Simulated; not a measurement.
# CsH (Fm-3m): vibrational entropy S against temperature, fitted and tested on a withheld row

The database entry behind the starting cell differs from later determinations by our own check (0.1 to 0.3 % short, probably kX units), so it need not match the best structure at ambient conditions.

System: CsH (Fm-3m), 1 Cs and 1 H in the cell. Cell as run: a = 4.422, b = 4.422, c = 4.422 Å, angles 60.0, 60.0, 60.0°, 2 atoms. From the study “Lattice dynamics of CsH (Fm-3m)”.

Method: DFT PBEsol, scalar-relativistic, plane waves, PAW; PAW set soft_1. Settings shared by all rows: cutoff 420 eV, 8×8×8 k-mesh, 4×4×4 q-mesh, fixed occupations, PAW set soft 1. Without the field, the optical modes at Γ form one degenerate level at 401 cm⁻¹. With the macroscopic field of the longitudinal modes the top of the zone-centre spectrum lies at 689 cm⁻¹, against 401 cm⁻¹ without it. Spin-orbit coupling is left out, which can matter for the heavy elements here. These are harmonic frequencies at zero temperature: anharmonic shifts, linewidths and thermal expansion are left out.

Harmonic thermodynamic functions per atom, from the density of states. Interpolated from a 4×4×4 q mesh.

Results; the value marked ? is withheld:

| temperature (K) | vibrational entropy S (J/mol-atom/K) |
| --- | --- |
| 0 | 0.00 |
| 50 | 10.80 |
| 100 | 18.90 |
| 200 | 28.87 |
| 300 | 36.37 |
| 400 | 42.41 |
| 500 | 47.40 |
| 600 | 51.62 |
| 700 | 55.26 |
| 800 | 58.45 |
| 900 | 61.29 |
| 1000 | ? |

Q: Fit the rows given and predict the vibrational entropy S at temperature = 1000 K.

**Law.** At high temperature the harmonic entropy is S = 3R [ln(T/θ₀) + 1] + b/T², with kθ₀ the geometric mean of ħω, so S − 3R ln T is a straight line in 1/T² (3R = 24.943 J/(mol K), T in K). Only rows from 300 K up are used. In symbols, S − 3R ln T = c0 + c1 (10⁴/T²), with vibrational entropy S in J/mol-atom/K.

**Fit.** Least squares on 7 rows: the means are 0.0413953 for 10⁴/T² and -107.616 for S − 3R ln T; the sums about the means are Sxx = 0.00744136 and Sxy = 0.186899. So c1 = Sxy/Sxx = 25.1162 and c0 = -107.616 − c1 × 0.0413953 = -108.656.

| temperature (K) | 10⁴/T² | S − 3R ln T | computed | fit | computed − fit |
| --- | --- | --- | --- | --- | --- |
| 300 | 0.11111 | -105.9017 | 36.37 | 36.406 | -0.036 |
| 400 | 0.0625 | -107.0375 | 42.41 | 42.361 | 0.049 |
| 500 | 0.04 | -107.6135 | 47.40 | 47.362 | 0.038 |
| 600 | 0.027778 | -107.9412 | 51.62 | 51.603 | 0.017 |
| 700 | 0.020408 | -108.1462 | 55.26 | 55.263 | -0.003 |
| 800 | 0.015625 | -108.2869 | 58.45 | 58.473 | -0.023 |
| 900 | 0.012346 | -108.3849 | 61.29 | 61.329 | -0.039 |

The intercept is 3R (1 − ln θ₀), so θ₀ = exp(1 − c0/3R) = 212 K, or 147 cm⁻¹.

**Prediction.** At temperature = 1000 K, 10⁴/T² = 0.01, the fit gives S − 3R ln T = -108.4048, so the law predicts 63.898 J/mol-atom/K. The computed value is 63.85 J/mol-atom/K, 0.048 below the prediction (0.1 % of it). The row lies beyond the fitted rows, so this is an extrapolation.

Cost of the run (DFPT phonons, PBEsol, CsH, 2 atoms, k-mesh 8×8×8, cutoff 420 eV, q-mesh 4×4×4): 57 s of wall time on 4 threads of Arm Neoverse V1, shared host.

[Hosts, paths, dates, database ids (printed as entryN), source tags and the programs' standing remarks are cut or masked in the printed files.]
